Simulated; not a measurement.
## NiBi: parallel and opposed starts

Wanted: the moments of NiBi and the energy of each order that was tried.

Calculated with an electronic-structure code; PBEsol; plane-wave spin-polarised DFT, collinear, default PAW files, self-consistent single point.

The database entry behind the starting cell lists a pressure of 36.8 GPa, so it need not match the best structure at ambient conditions.

### 1. The structure

It takes space group Cmcm (No. 63, orthorhombic). Conventional cell: a = 3.387 Å, b = 9.408 Å, c = 3.759 Å, α = 90.00°, β = 90.00°, γ = 90.00°. Nearest to Ni lie 2 Ni at 2.39 Å and 7 Bi at 2.60 to 2.68 Å. Nearest to Bi lie 7 Ni at 2.60 to 2.68 Å. Farther neighbours are not listed.

### 2. Start 1: ferro ++

The first start has every moment pointing the same way.

Input file input.yaml:

```yaml
crystal:
  lattice:
    - [1.69365, -4.70395, 0.0]
    - [1.69365, 4.70395, 0.0]
    - [0.0, 0.0, 3.7587]
  atoms:
    - { symbol: Ni, position: [0.5788, 0.4212, 0.25], spin: 1.0 }
    - { symbol: Ni, position: [0.4212, 0.5788, 0.75], spin: 1.0 }
    - { symbol: Bi, position: [0.8586, 0.1414, 0.25] }
    - { symbol: Bi, position: [0.1414, 0.8586, 0.75] }
magnetization:
  spin_polarized: true
kpoints:
  mp_grid: { grid: [14, 14, 12] }
hamiltonian:
  xc: pbesol
scf:
  occupations: { method: fermi_dirac, width: 0.1 }
checkpoint:
  write: ground.run
  compress: false
  write_wavefunctions: false
  write_every: 100000
```

The run is started by

```bash
$ dft run input.yaml --threads 2 --pin off --max-ram 5120MiB --backend cpu --events-out ev --progress --plain --runs-dir out
```

Numbers of over 12 decimals in the logs are rounded to 6 here.

The program printed:

```text
Engine: dft, aarch64-unknown-linux-gnu
Pseudopotentials: kind: paw
Pseudopotential: Ni, paw, valence charge 18, recommended cutoff 420 eV (normal), Ni.paw
Pseudopotential: Bi, paw, valence charge 15, recommended cutoff 420 eV (normal), Bi.paw
Functional definition: PBEsol
  exchange = pbesol_x
  correlation = pbesol_c
Crystal: 4 atoms, lattice volume = 59.890 Å³
Basis set: ecut = 420 eV, 1183 PW (Γ)
Bands: 41, of which v1, the nominal top of the filled ones, is band 33 counted from 1 (32 counted from 0)
Symmetry: 8 space group operations
Space group: Cmcm (ITA 63), of the structure as read, at distance tolerance 3.9e-5 Å
Magnetic group: BNS 63.457 (UNI 555), of the structure as read, at distance tolerance 3.9e-5 Å
k-points: 399 of 2352
Non-local potential: Ni, projectors of the file, l = 0: 3, l = 1: 2, l = 2: 3, l = 3: 1
Non-local potential: Bi, projectors of the file, l = 0: 2, l = 1: 2, l = 2: 2, l = 3: 2
PAW form: soft (Blöchl's): semilocal exchange-correlation on the pseudo side does not see the compensation charge
PAW frozen core: Ni, regenerated for the run's functional, and the local potential with it (the file was generated under x = pbe(κ = 0.804, μ = 0.219515), c = pbe(β = 0.066725))
PAW frozen core: Bi, regenerated for the run's functional, and the local potential with it (the file was generated under x = pbe(κ = 0.804, μ = 0.219515), c = pbe(β = 0.066725))
PAW one-centre angular grid: Ni, 590 points (default); XC on 64 Gauss nodes
PAW one-centre angular grid: Bi, 590 points (default); XC on 64 Gauss nodes
Initial density: superposition of atomic densities (chi_scale 0.1, normalization cell)
Starting moments: Σ|m| = 2 μB on 2 of 4 sites
Initial wavefunctions: pseudopotential atomic-orbital guess
Functional: x = pbesol(κ = 0.804, μ = 0.123457), c = pbesol(β = 0.046)
iter 1 solved again at ethr=2.83e-3 eV; its pass at ethr=3.10e-3 eV (dr2=1.87e0 eV) is discarded
SCF iter   1: F=—  HF=-36087.680545 eV  |F-HF|=—  |Δ(HF+E_count)|=         —  Δρ=8.47e-2 (↑6.76e-2 ↓8.47e-2)  dr2=1.86e0  dr2_m=3.01e0  M=0.209 μB ∫|m|=0.285 μB  β_m=0.30  ethr=2.83e-3  ⟨swp⟩=1.1  Hψ=174401  notcnv=0
Mixer restart at iter 1: flushing history
preconditioner: auto → Kerker (q_TF=auto, 2.773 Å⁻¹)  [metal: Δε(μ)=0.001 eV  Ē_g=16.420 eV  σ=0.100 eV  W_gap=0.00  n_scr=26 (ndim 8)  ℏωp=33.9 eV  f_vac=0.000  D(μ)=2.20/eV (n_scr^D=12)]
spin=Collinear: Kerker preconditioning applied to the charge; magnetization (m = ρ↑ − ρ↓) channel mixes plain (no charge-response kernel on spin).
SCF iter   2: F=—  HF=-36089.511531 eV  |F-HF|=—  |Δ(HF+E_count)|=    1.83e0  Δρ=7.59e-2 (↑4.03e-2 ↓7.59e-2)  dr2=2.31e0  dr2_m=1.73e0  M=0.131 μB ∫|m|=0.193 μB  β_m=0.65  ethr=2.82e-3  ⟨swp⟩=2.0  Hψ=38443  notcnv=0  defer=1
SCF iter   3: F=—  HF=-36093.443471 eV  |F-HF|=—  |Δ(HF+E_count)|=    3.93e0  Δρ=3.79e-2 (↑3.79e-2 ↓2.60e-2)  dr2=9.99e-1  dr2_m=2.41e-2  M=0.008 μB ∫|m|=0.021 μB  β_m=0.57  ethr=2.82e-3  ⟨swp⟩=3.8  Hψ=73704  notcnv=0  defer=624
SCF iter   4: F=—  HF=-36092.847518 eV  |F-HF|=—  |Δ(HF+E_count)|=   5.96e-1  Δρ=1.61e-2 (↑1.61e-2 ↓1.11e-2)  dr2=6.79e-1  dr2_m=4.06e-3  M=-0.005 μB ∫|m|=0.006 μB  β_m=0.58  ethr=1.51e-3  ⟨swp⟩=2.5  Hψ=69728  notcnv=0  defer=1232
SCF iter   5: F=—  HF=-36092.736068 eV  |F-HF|=—  |Δ(HF+E_count)|=   1.11e-1  Δρ=3.36e-3 (↑3.36e-3 ↓3.14e-3)  dr2=6.00e-2  dr2_m=7.52e-5  M=0.000 μB ∫|m|=0.005 μB  β_m=0.79  ethr=1.03e-3  ⟨swp⟩=2.0  Hψ=38427  notcnv=0  defer=1234
SCF iter   6: F=—  HF=-36092.730891 eV  |F-HF|=—  |Δ(HF+E_count)|=   5.18e-3  Δρ=3.92e-3 (↑2.36e-3 ↓3.92e-3)  dr2=1.22e-2  dr2_m=4.30e-4  M=-0.002 μB ∫|m|=0.003 μB  β_m=0.90  ethr=9.09e-5  ⟨swp⟩=1.9  Hψ=43659  notcnv=0  defer=1230
SCF iter   7: F=—  HF=-36092.733764 eV  |F-HF|=—  |Δ(HF+E_count)|=   2.87e-3  Δρ=5.54e-4 (↑5.54e-4 ↓2.77e-4)  dr2=8.48e-4  dr2_m=2.02e-5  M=-0.000 μB ∫|m|=0.001 μB  β_m=0.95  ethr=1.85e-5  ⟨swp⟩=2.0  Hψ=45224  notcnv=0  defer=1237
SCF iter   8: F=—  HF=-36092.733647 eV  |F-HF|=—  |Δ(HF+E_count)|=   1.17e-4  Δρ=1.19e-4 (↑1.19e-4 ↓8.90e-5)  dr2=5.41e-5  dr2_m=1.64e-6  M=-0.000 μB ∫|m|=0.000 μB  β_m=0.97  ethr=1.29e-6  ⟨swp⟩=1.3  Hψ=33422  notcnv=0  defer=1243
SCF iter   9: F=—  HF=-36092.733645 eV  |F-HF|=—  |Δ(HF+E_count)|=   1.86e-6  Δρ=1.02e-4 (↑7.76e-5 ↓1.02e-4)  dr2=1.31e-5  dr2_m=9.15e-8  M=-0.000 μB ∫|m|=0.000 μB  β_m=0.99  ethr=8.19e-8  ⟨swp⟩=2.0  Hψ=43665  notcnv=0  defer=1243
SCF iter  10: F=—  HF=-36092.733645 eV  |F-HF|=—  |Δ(HF+E_count)|=   2.00e-7  Δρ=9.78e-6 (↑9.78e-6 ↓7.54e-6)  dr2=3.21e-7  dr2_m=1.13e-9  M=-0.000 μB ∫|m|=0.000 μB  β_m=0.99  ethr=1.98e-8  ⟨swp⟩=2.0  Hψ=41625  notcnv=0  defer=1243
SCF iter  11: F=—  HF=-36092.733645 eV  |F-HF|=—  |Δ(HF+E_count)|=   5.12e-8  Δρ=4.34e-6 (↑4.34e-6 ↓3.52e-6)  dr2=4.14e-8  dr2_m=1.07e-10  M=-0.000 μB ∫|m|=0.000 μB  β_m=1.00  ethr=4.86e-10  ⟨swp⟩=2.1  Hψ=48980  notcnv=0  defer=1243
SCF iter  12: F=-36092.733645 eV  HF=-36092.733645 eV  |F-HF|=1.71e-9  |Δ(HF+E_count)|=   7.57e-9  Δρ=9.45e-7 (↑9.45e-7 ↓8.63e-7)  dr2=1.71e-9  dr2_m=1.05e-12  M=-0.000 μB ∫|m|=0.000 μB  ethr=6.27e-11  ⟨swp⟩=1.1  Hψ=71298  notcnv=0
SCF 1 converged in 12 iterations: F = -36092.733645 eV  dr2 = 1.71e-9
  greatest PAW one-centre occupation: 1.002 electrons in one spin orbital (limit 2), on the Ni atom at site 1 (counted from 0), in its partial waves of l = 1
WARN: the starting moments were not kept: the SCF closed with an absolute magnetisation of 5.1e-7 μB, where they sum to 2 μB in size (2 sites). That is at most 0.1 of that sum. Measured as dr2_m measures the in/out step, that magnetisation stands 2.1e-13 eV from none, at or under the dr2_threshold of 1.0e-7 eV: it is no larger than a step whose dr2_m would equal this threshold. The system may hold no moment; this SCF [...]
SCF converged after 12 iterations
Magnetization: -0.0000 μB (33.0000 up, 33.0000 down)
Absolute magnetization: 0.0000 μB (∫|ρ↑−ρ↓|, with the PAW one-centre terms)
Spin contamination: 0.0000 ħ² per cell (⟨S²⟩ above its minimum at these occupations)
Per-site moments (μB) at R_I (Å): [(-2.094123692688228e-7, 0.987445), (-2.0941236935210033e-7, 0.987445), (2.0282004828247577e-8, 1.071488), (2.0282004777574797e-8, 1.071488)]
Free energy (F): -36092.733645 eV
Harris-Foulkes:  -36092.733645 eV  (|F-HF|=1.71e-9)
Internal energy: -36092.676413 eV  (E = F + TS)
E sigma→0 (E₀):  -36092.705029 eV
Entropy (-TS):   -0.057232 eV (-14.308 meV/atom)
Fermi energy:    20.365173 eV
--- Per-component energies (eV) ---
  E_band       = -425.019875
  E_kinetic    = 1199.708187
  E_local      = -10133.180445  (includes V_loc(G=0)·N_el)
  E_nonlocal   = 2413.726862
  E_hartree    = 4130.408901
  E_xc         = -477.666204
  E_vxc        = -518.159045  (∫ρ·V_xc dr)
  E_paw        = -24224.678476  (= ΣΔE_a)
  E_vpaw       = -1647.928564  (= ΣTr[D̂ρ^β])
  E_aug_tail   = 0.000024  (compensation charges beyond the density's cutoff)
  E_ewald      = -9001.569346
  E_core_change = 0.574082  (= ΣΔE_core)
  E_smearing   = -0.057232  (= −TS)
  E_closure    = -0.000000  (closes the sum)
  Σ components = -36092.733645   (vs F -36092.733645, Δ=0.00e0)
```

The job ended after 77 s (2 threads of Arm Neoverse V1, shared host; peak memory 1.4 GiB; 2.5 min of CPU time).

The site moment vanishes on all atoms.

The run ends non-magnetic by the rule used here (no moment over 0.15 μB; the largest is 0.000).

### 3. Order 2, typed as antiferro +−

Now an order with opposed moments, at the same cutoff and smearing.

input.yaml, as its differences from that of step 2:

```diff
@@ -7,3 +7,3 @@
     - { symbol: Ni, position: [0.5788, 0.4212, 0.25], spin: 1.0 }
-    - { symbol: Ni, position: [0.4212, 0.5788, 0.75], spin: 1.0 }
+    - { symbol: Ni, position: [0.4212, 0.5788, 0.75], spin: -1.0 }
     - { symbol: Bi, position: [0.8586, 0.1414, 0.25] }
```

The program printed:

```text
[... 7 set-up lines as in the run before ...]
Crystal: 4 atoms, lattice volume = 59.890 Å³
Basis set: ecut = 420 eV, 1183 PW (Γ)
Bands: 41, of which v1, the nominal top of the filled ones, is band 33 counted from 1 (32 counted from 0)
Symmetry: 4 space group operations
Space group: Amm2 (ITA 38), of the structure as read, at distance tolerance 3.9e-5 Å
Magnetic group: BNS 63.460 (UNI 558), of the structure as read, at distance tolerance 3.9e-5 Å
k-points: 399 of 2352 (time reversal used)
[... 8 set-up lines as in the run before ...]
Starting moments: Σ|m| = 2 μB on 2 of 4 sites
Starting magnetic order: antiferromagnet; an inversion exchanges its spin sublattices: spin-degenerate at every k-point
[... 2 set-up lines as in the run before ...]
iter 1 solved again at ethr=2.83e-3 eV; its pass at ethr=3.10e-3 eV (dr2=1.87e0 eV) is discarded
SCF iter   1: F=—  HF=-36087.681326 eV  |F-HF|=—  |Δ(HF+E_count)|=         —  Δρ=7.60e-2 (↑7.60e-2 ↓7.60e-2)  dr2=1.86e0  dr2_m=2.96e0  M=-0.000 μB ∫|m|=0.288 μB  β_m=0.30  ethr=2.83e-3  ⟨swp⟩=1.3  Hψ=170296  notcnv=0
Mixer restart at iter 1: flushing history
preconditioner: auto → Kerker (q_TF=auto, 2.773 Å⁻¹)  [metal: Δε(μ)=0.002 eV  Ē_g=16.422 eV  σ=0.100 eV  W_gap=0.01  n_scr=26 (ndim 8)  ℏωp=33.9 eV  f_vac=0.000  D(μ)=2.19/eV (n_scr^D=12)]
spin=Collinear: Kerker preconditioning applied to the charge; magnetization (m = ρ↑ − ρ↓) channel mixes plain (no charge-response kernel on spin).
SCF iter   2: F=—  HF=-36089.511626 eV  |F-HF|=—  |Δ(HF+E_count)|=    1.83e0  Δρ=6.04e-2 (↑6.04e-2 ↓6.04e-2)  dr2=2.31e0  dr2_m=1.71e0  M=0.000 μB ∫|m|=0.193 μB  β_m=0.65  ethr=2.82e-3  ⟨swp⟩=2.0  Hψ=38608  notcnv=0  defer=4
SCF iter   3: F=—  HF=-36093.443703 eV  |F-HF|=—  |Δ(HF+E_count)|=    3.93e0  Δρ=3.26e-2 (↑3.25e-2 ↓3.26e-2)  dr2=1.00e0  dr2_m=2.31e-2  M=0.000 μB ∫|m|=0.027 μB  β_m=0.57  ethr=2.82e-3  ⟨swp⟩=3.9  Hψ=74980  notcnv=0  defer=738
SCF iter   4: F=—  HF=-36092.845343 eV  |F-HF|=—  |Δ(HF+E_count)|=   5.98e-1  Δρ=1.37e-2 (↑1.37e-2 ↓1.37e-2)  dr2=6.72e-1  dr2_m=3.08e-3  M=0.000 μB ∫|m|=0.007 μB  β_m=0.58  ethr=1.52e-3  ⟨swp⟩=2.5  Hψ=69745  notcnv=0  defer=1228
SCF iter   5: F=—  HF=-36092.734082 eV  |F-HF|=—  |Δ(HF+E_count)|=   1.11e-1  Δρ=3.28e-3 (↑3.27e-3 ↓3.28e-3)  dr2=5.67e-2  dr2_m=8.53e-5  M=0.000 μB ∫|m|=0.004 μB  β_m=0.79  ethr=1.02e-3  ⟨swp⟩=2.0  Hψ=38200  notcnv=0  defer=1228
SCF iter   6: F=—  HF=-36092.730927 eV  |F-HF|=—  |Δ(HF+E_count)|=   3.16e-3  Δρ=3.32e-3 (↑3.24e-3 ↓3.32e-3)  dr2=1.26e-2  dr2_m=4.01e-4  M=0.000 μB ∫|m|=0.003 μB  β_m=0.90  ethr=8.58e-5  ⟨swp⟩=1.9  Hψ=43963  notcnv=0  defer=1227
SCF iter   7: F=—  HF=-36092.733865 eV  |F-HF|=—  |Δ(HF+E_count)|=   2.94e-3  Δρ=9.60e-4 (↑9.60e-4 ↓6.02e-4)  dr2=1.49e-3  dr2_m=2.39e-5  M=0.000 μB ∫|m|=0.001 μB  β_m=0.79  ethr=1.91e-5  ⟨swp⟩=2.0  Hψ=45526  notcnv=0  defer=1236
SCF iter   8: F=—  HF=-36092.733836 eV  |F-HF|=—  |Δ(HF+E_count)|=   2.89e-5  Δρ=8.10e-4 (↑7.38e-4 ↓8.10e-4)  dr2=1.14e-3  dr2_m=1.73e-6  M=0.000 μB ∫|m|=0.000 μB  β_m=0.65  ethr=2.26e-6  ⟨swp⟩=2.1  Hψ=56158  notcnv=0  defer=1242
SCF iter   9: F=—  HF=-36092.733651 eV  |F-HF|=—  |Δ(HF+E_count)|=   1.85e-4  Δρ=1.16e-4 (↑1.07e-4 ↓1.16e-4)  dr2=3.09e-5  dr2_m=5.93e-8  M=0.000 μB ∫|m|=0.000 μB  β_m=0.82  ethr=1.72e-6  ⟨swp⟩=2.0  Hψ=38712  notcnv=0  defer=1242
SCF iter  10: F=—  HF=-36092.733646 eV  |F-HF|=—  |Δ(HF+E_count)|=   5.43e-6  Δρ=4.28e-5 (↑4.28e-5 ↓3.76e-5)  dr2=3.43e-6  dr2_m=7.94e-9  M=-0.000 μB ∫|m|=0.000 μB  β_m=0.91  ethr=4.68e-8  ⟨swp⟩=2.1  Hψ=40316  notcnv=0  defer=1242
SCF iter  11: F=—  HF=-36092.733645 eV  |F-HF|=—  |Δ(HF+E_count)|=   4.22e-7  Δρ=1.65e-5 (↑1.59e-5 ↓1.65e-5)  dr2=4.82e-7  dr2_m=9.07e-11  M=-0.000 μB ∫|m|=0.000 μB  β_m=0.96  ethr=5.20e-9  ⟨swp⟩=2.0  Hψ=42702  notcnv=0  defer=1242
SCF iter  12: F=—  HF=-36092.733645 eV  |F-HF|=—  |Δ(HF+E_count)|=   2.05e-8  Δρ=1.19e-5 (↑1.19e-5 ↓1.19e-5)  dr2=2.68e-7  dr2_m=2.16e-12  M=-0.000 μB ∫|m|=0.000 μB  β_m=0.88  ethr=7.31e-10  ⟨swp⟩=1.1  Hψ=32817  notcnv=0  defer=1242
SCF iter  13: F=—  HF=-36092.733645 eV  |F-HF|=—  |Δ(HF+E_count)|=   3.35e-8  Δρ=9.63e-7 (↑9.63e-7 ↓9.46e-7)  dr2=2.20e-9  dr2_m=1.42e-13  M=-0.000 μB ∫|m|=0.000 μB  β_m=0.94  ethr=4.07e-10  ⟨swp⟩=2.0  Hψ=38173  notcnv=0  defer=1242
SCF iter  14: F=-36092.733645 eV  HF=-36092.733645 eV  |F-HF|=5.08e-9  |Δ(HF+E_count)|=  8.59e-10  Δρ=1.66e-6 (↑1.66e-6 ↓1.65e-6)  dr2=5.30e-9  dr2_m=5.99e-14  M=-0.000 μB ∫|m|=0.000 μB  ethr=3.33e-12  ⟨swp⟩=1.3  Hψ=94385  notcnv=0
SCF 1 converged in 14 iterations: F = -36092.733645 eV  dr2 = 5.30e-9
[...]
```

Elapsed: 6.3 min, on 2 threads; peak memory 2 GiB.

The run was cut off at the time limit after its SCF loop had closed; no result of it is taken.

### 4. Run 3 (antiferro q=(0,0,1/2) +−+−)

Wavevectors q are in fractions of the reciprocal vectors of the first cell as typed.

The cell is doubled to 8 atoms to hold this order.

input.yaml, the sections that differ from step 3:

```yaml
crystal:
  lattice:
    - [1.69365, -4.70395, 0.0]
    - [1.69365, 4.70395, 0.0]
    - [0.0, 0.0, 7.5174]
  atoms:
    - { symbol: Ni, position: [0.5788, 0.4212, 0.125], spin: 1.0 }
    - { symbol: Ni, position: [0.5788, 0.4212, 0.625], spin: -1.0 }
    - { symbol: Ni, position: [0.4212, 0.5788, 0.375], spin: 1.0 }
    - { symbol: Ni, position: [0.4212, 0.5788, 0.875], spin: -1.0 }
    - { symbol: Bi, position: [0.8586, 0.1414, 0.125] }
    - { symbol: Bi, position: [0.8586, 0.1414, 0.625] }
    - { symbol: Bi, position: [0.1414, 0.8586, 0.375] }
    - { symbol: Bi, position: [0.1414, 0.8586, 0.875] }
kpoints:
  mp_grid: { grid: [14, 14, 6] }
# magnetization, hamiltonian, scf, checkpoint: as in step 3
```

The program printed:

```text
[...]
Crystal: 8 atoms, lattice volume = 119.780 Å³
Basis set: ecut = 420 eV, 2359 PW (Γ)
Bands: 82, of which v1, the nominal top of the filled ones, is band 66 counted from 1 (65 counted from 0)
[... 1 set-up line as in the run before ...]
[...]
k-points: 324 of 1176
[...]
Starting moments: Σ|m| = 4 μB on 4 of 8 sites
[...]
k-point 0 ↑: bands = [... 62 lower, 18.6741, 19.2791, 20.6171, 20.6171, 20.9575, 21.7872, 22.6482, 23.9668, ... 12 higher]
  k-point 1 ↑: bands = [... 62 lower, 18.7047, 19.2416, 20.6253, 20.7876, 21.3115, 21.9718, 22.7221, 23.2636, ... 12 higher]
  k-point 2 ↑: bands = [... 62 lower, 18.8401, 19.1346, 20.8313, 21.1448, 21.7759, 22.1689, 22.4634, 22.9478, ... 12 higher]
  k-point 323 ↓: bands = [... 62 lower, 19.7184, 19.7184, 20.9808, 20.9808, 22.5777, 22.5777, 24.5889, 24.5889, ... 12 higher]
[key lines of the parts left out:]
SCF converged after 12 iterations
Magnetization: 0.0000 μB (66.0000 up, 66.0000 down)
Free energy (F): -72185.467290 eV
Fermi energy:    20.365176 eV
```

The job ended after 3.7 min (2 threads; peak memory 3.3 GiB; 7.4 min of CPU time).

The site moment vanishes on all atoms.

The run ends non-magnetic by the rule used here (no moment over 0.15 μB; the largest is 0.000).

### 5. Start 4: antiferro q=(0,1/2,0) +−+−

The density is converged from the given moments; the state reached depends on that start.

The cell is doubled to 8 atoms to hold this order.

This run holds the same structure in another cell (b 5.000 → 9.999 Å, c 7.517 → 3.759 Å).

input.yaml, the sections that differ from step 4:

```yaml
crystal:
  lattice:
    - [1.69365, -4.70395, 0.0]
    - [3.3873, 9.4079, 0.0]
    - [0.0, 0.0, 3.7587]
  atoms:
    - { symbol: Ni, position: [0.5788, 0.2106, 0.25], spin: 1.0 }
    - { symbol: Ni, position: [0.5788, 0.7106, 0.25], spin: -1.0 }
    - { symbol: Ni, position: [0.4212, 0.2894, 0.75], spin: 1.0 }
    - { symbol: Ni, position: [0.4212, 0.7894, 0.75], spin: -1.0 }
    - { symbol: Bi, position: [0.8586, 0.0707, 0.25] }
    - { symbol: Bi, position: [0.8586, 0.5707, 0.25] }
    - { symbol: Bi, position: [0.1414, 0.4293, 0.75] }
    - { symbol: Bi, position: [0.1414, 0.9293, 0.75] }
kpoints:
  mp_grid: { grid: [14, 7, 12] }
# magnetization, hamiltonian, scf, checkpoint: as in step 4
```

The program printed:

```text
[...]
Crystal: 8 atoms, lattice volume = 119.780 Å³
Basis set: ecut = 420 eV, 2345 PW (Γ)
Bands: 82, of which v1, the nominal top of the filled ones, is band 66 counted from 1 (65 counted from 0)
[... 1 set-up line as in the run before ...]
[...]
k-points: 350 of 1176
[...]
Starting moments: Σ|m| = 4 μB on 4 of 8 sites
[...]
k-point 0 ↑: bands = [... 62 lower, 19.1994, 19.2791, 20.9575, 21.5299, 21.7872, 22.2848, 22.6482, 23.1123, ... 12 higher]
  k-point 1 ↑: bands = [... 62 lower, 19.1941, 19.2416, 21.3115, 21.3877, 21.4639, 21.9718, 22.4467, 22.7221, ... 12 higher]
  k-point 2 ↑: bands = [... 62 lower, 19.1346, 19.1596, 20.3839, 20.7609, 21.7758, 22.1549, 22.1689, 22.4634, ... 12 higher]
  k-point 349 ↓: bands = [... 62 lower, 18.9985, 18.9985, 19.8466, 19.8466, 20.4809, 20.4809, 23.3006, 23.3006, ... 12 higher]
[key lines of the parts left out:]
SCF converged after 12 iterations
Magnetization: 0.0000 μB (66.0000 up, 66.0000 down)
Free energy (F): -72185.467290 eV
Fermi energy:    20.365166 eV
```

Elapsed: 4.7 min, on 2 threads; peak memory 3.5 GiB; 9.3 min of CPU time.

The run ends non-magnetic by the rule used here (no moment over 0.15 μB; the largest is 0.000).

### 6. Run 5 (antiferro q=(1/2,1/2,0) +−+−)

The cell is doubled to 8 atoms to hold this order.

This run holds the same structure in another cell (a 5.000 → 9.999 Å, b 9.999 → 3.387 Å, γ 140.4 → 70.2°).

input.yaml, the sections that differ from step 5:

```yaml
crystal:
  lattice:
    - [3.3873, -9.4079, 0.0]
    - [3.3873, 0.0, 0.0]
    - [0.0, 0.0, 3.7587]
  atoms:
    - { symbol: Ni, position: [0.0788, 0.4212, 0.25], spin: 1.0 }
    - { symbol: Ni, position: [0.5788, 0.4212, 0.25], spin: -1.0 }
    - { symbol: Ni, position: [0.9212, 0.5788, 0.75], spin: 1.0 }
    - { symbol: Ni, position: [0.4212, 0.5788, 0.75], spin: -1.0 }
    - { symbol: Bi, position: [0.3586, 0.1414, 0.25] }
    - { symbol: Bi, position: [0.8586, 0.1414, 0.25] }
    - { symbol: Bi, position: [0.6414, 0.8586, 0.75] }
    - { symbol: Bi, position: [0.1414, 0.8586, 0.75] }
kpoints:
  mp_grid: { grid: [7, 14, 12] }
# magnetization, hamiltonian, scf, checkpoint: as in step 5
```

The program printed:

```text
[... 7 set-up lines as in the run before ...]
Crystal: 8 atoms, lattice volume = 119.780 Å³
Basis set: ecut = 420 eV, 2337 PW (Γ)
Bands: 82, of which v1, the nominal top of the filled ones, is band 66 counted from 1 (65 counted from 0)
[... 1 set-up line as in the run before ...]
[...]
SCF iter  11: F=—  HF=-72185.467289 eV  |F-HF|=—  |Δ(HF+E_count)|=   7.68e-8  Δρ=5.81e-6 (↑5.81e-6 ↓5.81e-6)  dr2=1.69e-7  dr2_m=2.35e-10  M=0.000 μB ∫|m|=0.000 μB  β_m=1.00  ethr=3.15e-10  ⟨swp⟩=2.1  Hψ=32377  notcnv=0  defer=1364
SCF iter  12: F=-72185.467289 eV  HF=-72185.467289 eV  |F-HF|=1.42e-8  |Δ(HF+E_count)|=   2.47e-8  Δρ=1.95e-6 (↑1.95e-6 ↓1.95e-6)  dr2=1.59e-8  dr2_m=4.46e-12  M=0.000 μB ∫|m|=0.000 μB  ethr=7.58e-11  ⟨swp⟩=1.2  Hψ=38181  notcnv=0
SCF 1 converged in 12 iterations: F = -72185.467289 eV  dr2 = 1.59e-8
[...]
```

Elapsed: 6.3 min, on 2 threads; peak memory 3.8 GiB.

The run was cut off at the time limit after its SCF loop had closed; no result of it is taken.

### 7. Outcome

```yaml
lowest_state_found: non-magnetic
starts_that_kept_a_moment: 0 of 3
```

None of the 3 starts keeps a moment, so these runs find no magnetism at this level; orders in larger cells may still exist. The runs' energies spread over under 0.001 meV an atom. Not in the ranking, since the run did not finish: «antiferro +−» and «antiferro q=(1/2,1/2,0) +−+−».

Caveats: Only free energies at a smearing of 0.1 eV are compared; with states at the Fermi level the differences shift at zero width. Only 1 distinct collinear end states were compared; further patterns, canted and longer-period orders are not in the ranking. The cell is a database entry; whether it is the phase that this substance takes at low temperature was not checked, so the results belong to this structure alone.

[Logs and program files are shortened in this print: banners, set-up blocks, solver, clock and traceback lines can be left out without a mark of their own.]

[Logs are printed without paths, hosts, clocks, repeated set-up lines and the standing remarks that a program may print on its own settings, such as how far it seeks lower states.]

[Hosts, paths, dates, database ids (printed as entryN), source tags and the programs' standing remarks are cut or masked in the printed files.]

[Where a cell is said to come from a database of computed structures, the database is the Materials Project.]
